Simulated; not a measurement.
**AlN (P6_3mc): V_N, q = +1**

One charge state (+1) of a vacancy in AlN (P6_3mc), run in a cell of 432 host atoms with 1 N taken out.

Method: plane-wave PAW DFT, PBEsol; relaxation and single points of a defect supercell at fixed charge in a uniform background.

### Step 1. The starting structure

The cell holds 431 atoms: 216 Al and 215 N. Its edges and angles: a = 22.029 Å, b = 22.029 Å, c = 17.629 Å, α = 125.1°, β = 125.1°, γ = 94.5°. It derives from AlN (space group P6_3mc). Nearest the centre at fractional (0.508, 0.452, 0.500): Al209 at 1.89 Å, Al227 at 1.89 Å, Al210 at 1.89 Å, Al213 at 1.90 Å, N377 at 3.07 Å, N234 at 3.07 Å, N170 at 3.07 Å, N220 at 3.07 Å. The cell carries charge +1.

Screening for the image-charge correction: ε∞ = (4.50, 4.50, 4.73), ε0 = (8.20, 8.20, 9.74), computed on the host (DFPT, PBEsol).

The cell's shortest repeat is 17.6 Å.

### Step 2. Relaxing the atoms, PBEsol

Random displacements of about 0.04 Å break the site symmetry at the start, so that the relaxation can reach a distorted minimum if there is one. Forces are taken at the zone centre alone. The cell holds 1 electron fewer than the neutral one, with a uniform background that keeps it neutral on the whole.

The input, qp1.relax/input.yaml:

```yaml
crystal:
  lattice:
    - [-4.67041106, 2.69646303, 4.9836768]
    - [4.67041106, -2.69646303, 4.9836768]
    - [1.55680365, 2.69646308, -4.9836768]
  atoms:
    - { symbol: Al, position: [0.416184, 0.08285, 0.0] }
    - { symbol: Al, position: [0.416184, 0.58285, 0.5] }
    - { symbol: Al, position: [0.916184, 0.08285, 0.5] }
    - { symbol: Al, position: [0.916184, 0.58285, 0.0] }
    - { symbol: Al, position: [0.33285, 0.166184, 0.5] }
    - { symbol: Al, position: [0.33285, 0.666184, 0.0] }
    - { symbol: Al, position: [0.83285, 0.166184, 0.0] }
    - { symbol: Al, position: [0.83285, 0.666184, 0.5] }
    - { symbol: "N", position: [0.10715, 0.273816, 0.5] }
    - { symbol: "N", position: [0.10715, 0.773816, 0.0] }
    - { symbol: "N", position: [0.60715, 0.273816, 0.0] }
    - { symbol: "N", position: [0.60715, 0.773816, 0.5] }
    - { symbol: "N", position: [0.023816, 0.35715, 0.0] }
    - { symbol: "N", position: [0.023816, 0.85715, 0.5] }
    - { symbol: "N", position: [0.523816, 0.35715, 0.5] }
    - { symbol: "N", position: [0.523816, 0.85715, 0.0] }
  supercell: [3, 3, 3]
  defects: [{ vacancy: 222 }]
total_charge: 1
basis:
  ecutwfc: 420
  xc_grid: 2
hamiltonian:
  xc: pbesol
  pseudopotentials: { kind: paw, paw: { folder: soft_1 }, xc_functional: pbe }
kpoints:
  mp_grid: { grid: [1, 1, 1] }
scf:
  occupations: { method: fixed }
  max_iter: 80
output:
  forces: true
  charged_corrections:
    epsilon: [4.5, 4.5, 4.73]
    static_epsilon: [8.2, 8.2, 9.74]
    defect_position: [0.507939, 0.452383, 0.5]
relax:
  f_tol: 0.02
  max_steps: 60
  random_displacement: { amplitude: 0.04, seed: 3360 }
checkpoint:
  write: "../qp1.relax.run"
  compress: false
  write_wavefunctions: true
  write_every: 100000
```

On the command line:

```sh
$ dft run input.yaml --threads 32 --pin off --max-ram 84787MiB --backend cuda --events-out ev --progress --plain --runs-dir out --max-vram 78GiB
```

Numbers of over 12 decimals in the logs are rounded to 6 here.

Log:

```text
[... repeated set-up lines and file paths are left out, and long positions are rounded to six places ...]
Engine: dft, aarch64-unknown-linux-gnu
Pseudopotentials: kind: paw
Pseudopotential: Al, paw, valence charge 3, recommended cutoff 420 eV (normal), soft_1/Al.paw
Pseudopotential: N, paw, valence charge 5, recommended cutoff 420 eV (normal), soft_1/N.paw
Functional definition: PBEsol
  exchange = pbesol_x
  correlation = pbesol_c
[...]
Crystal: 431 atoms, lattice volume = 4518.892 Å³
Basis set: ecut = 420 eV, 88357 PW (Γ), exchange–correlation on 300×300×240 points (8 copies of the dense FFT grid, shifted against one another)
Bands: 1292, of which v1, the nominal top of the filled ones, is band 861 counted from 1 (860 counted from 0)
Symmetry: 1 space group operations
k-points: 1
Non-local potential: Al, projectors of the file, l = 0: 2, l = 1: 2, l = 2: 1
Non-local potential: N, projectors of the file, l = 0: 2, l = 1: 2, l = 2: 1
PAW form: soft (Blöchl's): semilocal exchange-correlation on the pseudo side does not see the compensation charge
PAW frozen core: Al, regenerated for the run's functional, and the local potential with it (the file was generated under x = pbe(κ = 0.804, μ = 0.219515), c = pbe(β = 0.066725))
PAW frozen core: N, regenerated for the run's functional, and the local potential with it (the file was generated under x = pbe(κ = 0.804, μ = 0.219515), c = pbe(β = 0.066725))
PAW one-centre angular grid: Al, 110 points (default); XC on 64 Gauss nodes
PAW one-centre angular grid: N, 110 points (default); XC on 64 Gauss nodes
Initial density: superposition of atomic densities (chi_scale 0.1, normalization cell, long waves kept (reshape's long-wave potential 0.16 eV rms))
Initial wavefunctions: pseudopotential atomic-orbital guess
[...]
Functional: x = pbesol(κ = 0.804, μ = 0.123457), c = pbesol(β = 0.046)
SCF iter   1: F=—  HF=-195602.738917 eV  |Δ(HF+E_count)|=         —  Δρ=1.31e-1  dr2=9.58e2  Hψ=4482
preconditioner: auto → Resta (q_TF=auto, 2.323 Å⁻¹)  ε∞=3.6  [insulator: Δε(μ)=3.930 eV  Ē_g=14.208 eV  n_scr=950 (ndim 8)  ℏωp=22.9 eV  f_vac=0.000  ε∞_Penn≈3.6]
SCF iter   2: F=—  HF=-195321.457395 eV  |Δ(HF+E_count)|=    2.81e2  Δρ=4.51e-2  dr2=5.14e1  Hψ=2504
[...]
SCF iter  10: F=-195306.265361 eV  HF=-195306.265362 eV  |Δ(HF+E_count)|=   2.36e-6  Δρ=5.21e-6  dr2=1.23e-6  Hψ=2803
SCF 1 converged in 10 iterations: F = -195306.265361 eV  dr2 = 1.23e-6
  greatest PAW one-centre occupation: 0.790 electrons in one spin orbital (limit 2), on the N atom at site 174 (counted from 0), in its partial waves of l = 0
relax step   1: F+E_penalty+E_count = -195306.26536100 eV  Δ(F+E_penalty+E_count) = +0.000e0 eV  max|allowed force component| = 1.562e0 eV/Å  Δτ_max = 0.0000 Å  (10 SCF iters, dr2 threshold 1.00e-5 eV, accepted)
[... the SCF cycles and remarks between the steps are left out from here to the last step ...]
relax step   2: F+E_penalty+E_count = -195311.47441735 eV  Δ(F+E_penalty+E_count) = -5.209e0 eV  max|allowed force component| = 9.324e-1 eV/Å  Δτ_max = 0.0857 Å  (6 SCF iters, dr2 threshold 1.00e-4 eV, accepted)
relax step   3: F+E_penalty+E_count = -195313.80602213 eV  Δ(F+E_penalty+E_count) = -2.332e0 eV  max|allowed force component| = 8.142e-2 eV/Å  Δτ_max = 0.0440 Å  (6 SCF iters, dr2 threshold 5.43e-5 eV, accepted)
relax step   4: F+E_penalty+E_count = -195313.81001950 eV  Δ(F+E_penalty+E_count) = -3.997e-3 eV  max|allowed force component| = 2.664e-2 eV/Å  Δτ_max = 0.0063 Å  (6 SCF iters, dr2 threshold 4.14e-7 eV, accepted)
[...]
SCF iter   1: F=—  HF=-195313.811487 eV  |Δ(HF+E_count)|=         —  Δρ=6.41e-5  dr2=6.39e-4  Hψ=2400
[...]
SCF iter   2: F=—  HF=-195313.811358 eV  |Δ(HF+E_count)|=   1.30e-4  Δρ=3.33e-5  dr2=1.22e-4  Hψ=1301
SCF iter   3: F=—  HF=-195313.810295 eV  |Δ(HF+E_count)|=   1.06e-3  Δρ=9.24e-6  dr2=3.82e-6  Hψ=1510
SCF iter   4: F=—  HF=-195313.810675 eV  |Δ(HF+E_count)|=   3.80e-4  Δρ=4.72e-6  dr2=9.49e-7  Hψ=1726
SCF iter   5: F=-195313.810675 eV  HF=-195313.810675 eV  |Δ(HF+E_count)|=   2.05e-7  Δρ=7.97e-7  dr2=4.57e-8  Hψ=3881
SCF 5 converged in 5 iterations: F = -195313.810675 eV  dr2 = 4.57e-8
relax step   5: F+E_penalty+E_count = -195313.81067473 eV  Δ(F+E_penalty+E_count) = -6.552e-4 eV  max|allowed force component| = 4.557e-3 eV/Å  Δτ_max = 0.0022 Å  (5 SCF iters, accepted)
[...]
NSCF: frozen V_eff on 1 k-points
the band table was solved once a step of the walk had ended and its energy, with any forces and stress, was formed, with the checks that follow a solve (7405 applications of the Hamiltonian). They found nothing against the state; [...]
SCF converged after 5 iterations
Free energy (F): -195313.810675 eV
Harris-Foulkes:  -195313.810675 eV  (|F-HF|=3.55e-8)
Internal energy: -195313.810675 eV  (E = F + TS)
E sigma→0 (E₀):  -195313.810675 eV
Fermi energy:    7.165034 eV
--- Per-component energies (eV) ---
  E_band       = 3042.071176
  E_kinetic    = 33542.831091
  E_local      = -45353.390551  (includes V_loc(G=0)·N_el)
  E_nonlocal   = 9648.049726
  E_hartree    = 16652.171771
  E_xc         = -21094.233562
  E_vxc        = -22912.751296  (∫ρ·V_xc dr)
  E_paw        = -125233.788312  (= ΣΔE_a)
  E_vpaw       = -5187.196254  (= ΣTr[D̂ρ^β])
  E_aug_tail   = 0.180399  (compensation charges beyond the density's cutoff)
  E_ewald      = -63485.806518
  E_core_change = 10.175282  (= ΣΔE_core)
  E_smearing   = -0.000000  (= −TS)
  E_closure    = 0.000000  (closes the sum)
  E_deformation_potential = 17.120113  (in the stress; not in F)
  Σ components = -195313.810675   (vs F -195313.810675, Δ=0.00e0)
--- Forces (eV/Å), atoms counted from 1 ---
  atom   1  Al     0.00091007    -0.00014031     0.00012399
  atom   2  Al    -0.00053154     0.00094670     0.00033842
  [... 4 atoms left out ...]
  [... 425 more lines of this table ...]
  max |Σ_I F_I| component: 3.78e-5 eV/Å
--- Charged-cell corrections in eV (Makov–Payne, q = +1.000 e, ε = [8.200, 8.200, 9.740]) ---
  F (periodic)     = -195313.810675  (uncorrected; the corrections below are reported, never added to it)
  E_corr1          = +0.144238  (monopole, q²α_M/2ε̄L, of the cell on which ε is isotropic)
  F Makov-Payne    = -195313.666437  (F + E_corr1; no measured alignment; for a localised charge, not one spread in a band: unchecked)
  no potential alignment in this run, which stands beside a crystal: run the host's input off dft write-host-input, and read the two finished runs by dft place-levels (neither reads a slab, a wire or a sheet, whose cell leaves a vacuum)
--- Band table (eV) ---
  k-point 0: bands = ["-8.1287", "-7.7894", "-7.7782", "-7.7433", "-7.7275", "-7.7147", "-7.6787", "-7.6736", "-7.6633", "-7.6603", [... rest cut ...]
--- Relaxed structure (5 steps of the walk, 5 accepted, 0 SCFs on fresh bases) ---
  F+E_penalty+E_count = -195313.81067473 eV   max|allowed force component| = 4.557e-3 eV/Å
  atoms:
    - { symbol: Al, position: [0.138645, 0.027328, -0.000349] }
    - { symbol: Al, position: [0.138389, 0.194019, 0.166312] }
    [... 4 atoms left out ...]
  [... 425 more lines of this table ...]
```

It took 14 s on 1 × NVIDIA GB200 with 32 threads of Arm Neoverse V2, shared host; peak memory 4.1 GiB; 64 s of CPU time.

Step by step:

```csv
step,energy less that of the first step (eV),largest force component (eV/Å)
1,0.0000,1.5624
2,-5.2091,0.9324
3,-7.5407,0.0814
4,-7.5447,0.0266
5,-7.5453,0.0046
```

The atoms that moved most (Å, from the sites as typed, ahead of the random displacement, the mean shift of all atoms taken out):

```csv
atom,dx,dy,dz,length
Al213,0.000,0.000,-0.091,0.091
Al227,0.000,0.042,0.007,0.043
Al209,-0.036,-0.021,0.007,0.042
Al210,0.036,-0.021,0.006,0.042
N220,-0.010,0.006,-0.016,0.020
N219,0.010,0.006,-0.016,0.019
N377,0.000,-0.011,-0.015,0.019
N174,0.000,0.000,0.017,0.017
```

The largest force component ends at 0.0046 eV/Å, within the tolerance of 0.02 eV/Å. The energy fell by 7.55 eV, counted from the randomly displaced start.

Neighbours of the ideal centre at the end:

```csv
atom,distance (Å)
Al210,1.932
Al209,1.933
Al227,1.936
Al213,1.994
N220,3.052
N219,3.053
N377,3.055
N217,3.060
N170,3.061
N234,3.063
Al216,3.092
N221,3.100
N158,3.101
N239,3.102
N176,3.103
N381,3.105
```

### Step 3. Single point

The input, qp1.gamma/input.yaml:

```yaml
crystal:
  checkpoint: "../qp1.relax.run"
  host: checkpoint
total_charge: 1
basis:
  ecutwfc: 420
  xc_grid: 2
hamiltonian:
  xc: pbesol
  pseudopotentials: { kind: paw, paw: { folder: soft_1 }, xc_functional: pbe }
kpoints:
  mp_grid: { grid: [1, 1, 1] }
scf:
  occupations: { method: fixed }
  max_iter: 80
output:
  forces: true
  charged_corrections:
    epsilon: [4.5, 4.5, 4.73]
    static_epsilon: [8.2, 8.2, 9.74]
    defect_position: [0.507939, 0.452383, 0.5]
  eigenvalues: true
checkpoint:
  read: "../qp1.relax.run"
  write: "../qp1.gamma.run"
  compress: false
  write_wavefunctions: false
  write_every: 100000
```

Log:

```text
[...]
Warning: the atoms were moved onto the symmetric positions of the space group found under crystal.symmetry.tolerance 1.0e-5 (fractional; [...]
Warning: checkpoint.read: the run can stay near the saved state's solution: 335 site(s) moved relative to the saved geometry (max |Δs| = 4.926e-6 fractional); [...]
crystal.checkpoint: the structure is that of <dir>, a `relax` run, at its step 5: its result, under pbesol at a charge of 1 e; 431 atoms read, 0 with a starting moment; crystal.structure_sha256 for this input is
[...]
device memory: the entry about to start is reckoned to put 16.6 GiB on a device that reports 182.5 GiB free (of which the cap on the GPU budget leaves the run 78.0 GiB)
GPU FFT provider: cuFFT
GPU libraries: cuBLAS 13.8.1, cuFFT 12.4.0, cuSOLVER 12.3.2
GPU matrix products: emulated (plane waves: as basis.precision tells), large ones in fixed point in workspaces of 1.00 GiB
Crystal: 431 atoms, lattice volume = 4518.892 Å³
Basis set: ecut = 420 eV, 88357 PW (Γ), exchange–correlation on 300×300×240 points (8 copies of the dense FFT grid, shifted against one another)
Bands: 1292, of which v1, the nominal top of the filled ones, is band 861 counted from 1 (860 counted from 0)
Symmetry: 2 space group operations
[...]
k-points: 1
[...]
GPU buffer pool allocated for 2700000 grid points (all kernels)
GPU transforms: local potential and band sums: pruned to the plane-wave sphere, on 150×150×120
[...]
iter 1 solved again at ethr=5.93e-8 eV; its pass at ethr=3.10e-3 eV (dr2=1.02e-3 eV) is discarded
SCF iter   1: F=—  HF=-195313.811328 eV  |Δ(HF+E_count)|=         —  Δρ=7.18e-7  dr2=3.76e-8  Hψ=7743
eigensolver tolerance schedule: the retry pair's looser diagonalisation over-reported the residual by 27184.79 of it (diagonalisation noise at 1.08 of the residual, at the tolerance the schedule requests for it); [...]
[...]
SCF iter   2: F=—  HF=-195313.810676 eV  |Δ(HF+E_count)|=   6.52e-4  Δρ=3.44e-7  dr2=7.17e-9  Hψ=9715
SCF iter   3: F=-195313.810676 eV  HF=-195313.810676 eV  |Δ(HF+E_count)|=  4.95e-10  Δρ=1.55e-7  dr2=1.14e-9  Hψ=2512
automatic band count: iteration 3 solves 998 bands in place of 1292: the levels show a gap, and the empty bands left out lie too high to hold charge; the band table lists the bands solved (type scf.n_extra_bands for more)
SCF 1 converged in 3 iterations: F = -195313.810676 eV  dr2 = 1.14e-9
[...]
SCF converged after 3 iterations
Free energy (F): -195313.810676 eV
[...]
Internal energy: -195313.810676 eV  (E = F + TS)
E sigma→0 (E₀):  -195313.810676 eV
Fermi energy:    7.165085 eV
[...]
--- Forces (eV/Å), atoms counted from 1 ---
  atom   1  Al     0.00091995    -0.00015070     0.00018658
  atom   2  Al    -0.00044842     0.00114671     0.00036891
  [... 4 atoms left out ...]
  [... 425 more lines of this table ...]
  max |Σ_I F_I| component: 2.11e-5 eV/Å
[...]
F Makov-Payne    = n/a  (the rows are of the electrons' constant alone; dft place-levels tells what screens the charge)
[...]
--- Band table (eV) ---
[...]
```

It took 3.5 s on 1 × NVIDIA GB200 with 32 threads; peak memory 2 GiB; 11 s of CPU time.

### Step 4. Single point on the relaxed structure

The energy is taken again at one point at (¼, ¼, ¼), on the same structure. This run also reports how far each state near the gap is spread.

The sampling is now one point at (¼, ¼, ¼).

qp1.quarter/input.yaml, as its differences from qp1.gamma/input.yaml of step 3:

```diff
@@ -11,3 +11,3 @@
 kpoints:
-  mp_grid: { grid: [1, 1, 1] }
+  mp_grid: { grid: [1, 1, 1], shift: [0.25, 0.25, 0.25] }
 scf:
@@ -22,5 +22,6 @@
   eigenvalues: true
+  eigenstates: { localisation: true }
 checkpoint:
   read: "../qp1.relax.run"
-  write: "../qp1.gamma.run"
+  write: "../qp1.quarter.run"
   compress: false
```

Log:

```text
[...]
GPU FFT provider: cuFFT
GPU libraries: cuBLAS 13.8.1, cuFFT 12.4.0, cuSOLVER 12.3.2
[...]
Crystal: 431 atoms, lattice volume = 4518.892 Å³
Basis set: ecut = 420 eV, 88357 PW (Γ), exchange–correlation on 300×300×240 points (8 copies of the dense FFT grid, shifted against one another)
Bands: 1292, of which v1, the nominal top of the filled ones, is band 861 counted from 1 (860 counted from 0)
Symmetry: 2 space group operations
[...]
k-points: 1
[...]
GPU buffer pool allocated for 2700000 grid points (all kernels)
[...]
SCF iter   5: F=-195314.022230 eV  HF=-195314.022230 eV  |Δ(HF+E_count)|=   9.99e-8  Δρ=1.40e-6  dr2=5.93e-8  Hψ=9024
SCF 1 converged in 5 iterations: F = -195314.022230 eV  dr2 = 5.93e-8
[...]
SCF converged after 5 iterations
Free energy (F): -195314.022230 eV
[...]
Internal energy: -195314.022230 eV  (E = F + TS)
E sigma→0 (E₀):  -195314.022230 eV
Fermi energy:    7.199344 eV
[...]
--- Forces (eV/Å), atoms counted from 1 ---
  atom   1  Al     0.00212616    -0.00074446     0.00181024
  atom   2  Al     0.00033807     0.00057277     0.00233030
  [... 4 atoms left out ...]
  [... 425 more lines of this table ...]
  max |Σ_I F_I| component: 3.27e-4 eV/Å
[...]
--- Band table (eV) ---
[...]
```

Run time: 13 s. Hardware: 1 × NVIDIA GB200 with 32 threads; peak memory 4.3 GiB.

Under PBEsol at one point at (¼, ¼, ¼) the largest force component on this structure is 0.01 eV/Å.

States next to the filling edge at the first k-point, on the run's own zero (eigenstates.tsv). The participation number counts the atoms that a state is spread over, of 431; bands count from 0.

```csv
spin,band,energy (eV),occupation,participation,largest share on,share
both,855,6.796,2.00,160.7,N267,0.01
both,856,6.832,2.00,173.2,N264,0.01
both,857,6.858,2.00,185.5,N252,0.01
both,858,6.895,2.00,184.1,N126,0.01
both,859,6.922,2.00,197.1,N315,0.01
both,860,7.199,2.00,16.1,Al209,0.12
both,861,10.840,0.00,14.1,Al213,0.15
both,862,10.842,0.00,12.9,Al210,0.19
both,863,10.863,0.00,11.3,Al209,0.18
both,864,11.682,0.00,309.6,N174,0.01
both,865,11.698,0.00,323.0,Al210,0.01
```

Under PBEsol at one point at (¼, ¼, ¼), the highest filled state is spread over 16 of 431 atoms, and the lowest empty one, 3.64 eV above it, is spread over 14 of 431 atoms.

From the caveats of place-levels on the PBEsol run of this state at one point at (¼, ¼, ¼), each cut to its opening words:

- charge +1: how wide its charge is, is not read beside other atoms or cores, and a band state would take no correction

### Step 5. Summary of results

```json
{"charge": "+1", "total moment": "none, the run has no spin polarisation", "energy gained in the first finished relaxation of this state as set up": "7.55 eV, from the randomly displaced start", "largest displacement from the ideal sites": "0.09 Å", "atoms nearest to the centre": "Al 1.93, Al 1.93, Al 1.94, Al 1.99, N 3.05, N 3.05, N 3.05, N 3.06, N 3.06, N 3.06, Al 3.09, N 3.10, N 3.10, N 3.10 Å", "correction by place-levels, image charge and alignment (PBEsol)": "0.12 eV", "highest filled state at the first k-point": "spread over 16 of 431 atoms", "lowest empty state at the first k-point": "3.64 eV above it, spread over 14 of 431 atoms"}
```

What this shows: At charge +1 the cell relaxes by 7.55 eV from its start (a figure that depends in part on that start) in its first finished relaxation; after the last one (PBEsol) atoms stand up to 0.09 Å from the ideal sites; at the first k-point the highest filled state is spread over 16 of 431 atoms and the lowest empty one lies 3.64 eV above it. place-levels (PBEsol) holds charge +1 at 0 μB, and puts (+1/0) at 3.32 eV above the valence top, with a gap of 4.10 eV. The energy fell by 7.545 eV from the randomly displaced start; against the sites as typed, Al213 ends farthest off, by 0.09 Å, once the mean shift is taken out. Limits: one k-point off the zone centre stands for the whole zone; PBEsol makes the gap too small and tends to spread out bound carriers.

[Logs are printed without paths, hosts, clocks, repeated set-up lines and the standing remarks that a program may print on its own settings, such as how far it seeks lower states.]

[Hosts, paths, dates, database ids (printed as entryN), source tags and the programs' standing remarks are cut or masked in the printed files.]

[A defect's name tells the site on which it was built; relaxed atoms can leave that site.]

[For some hosts the program warned that the k-mesh of the response run may be too coarse for force constants and the static dielectric constant; such warnings are not shown here.]
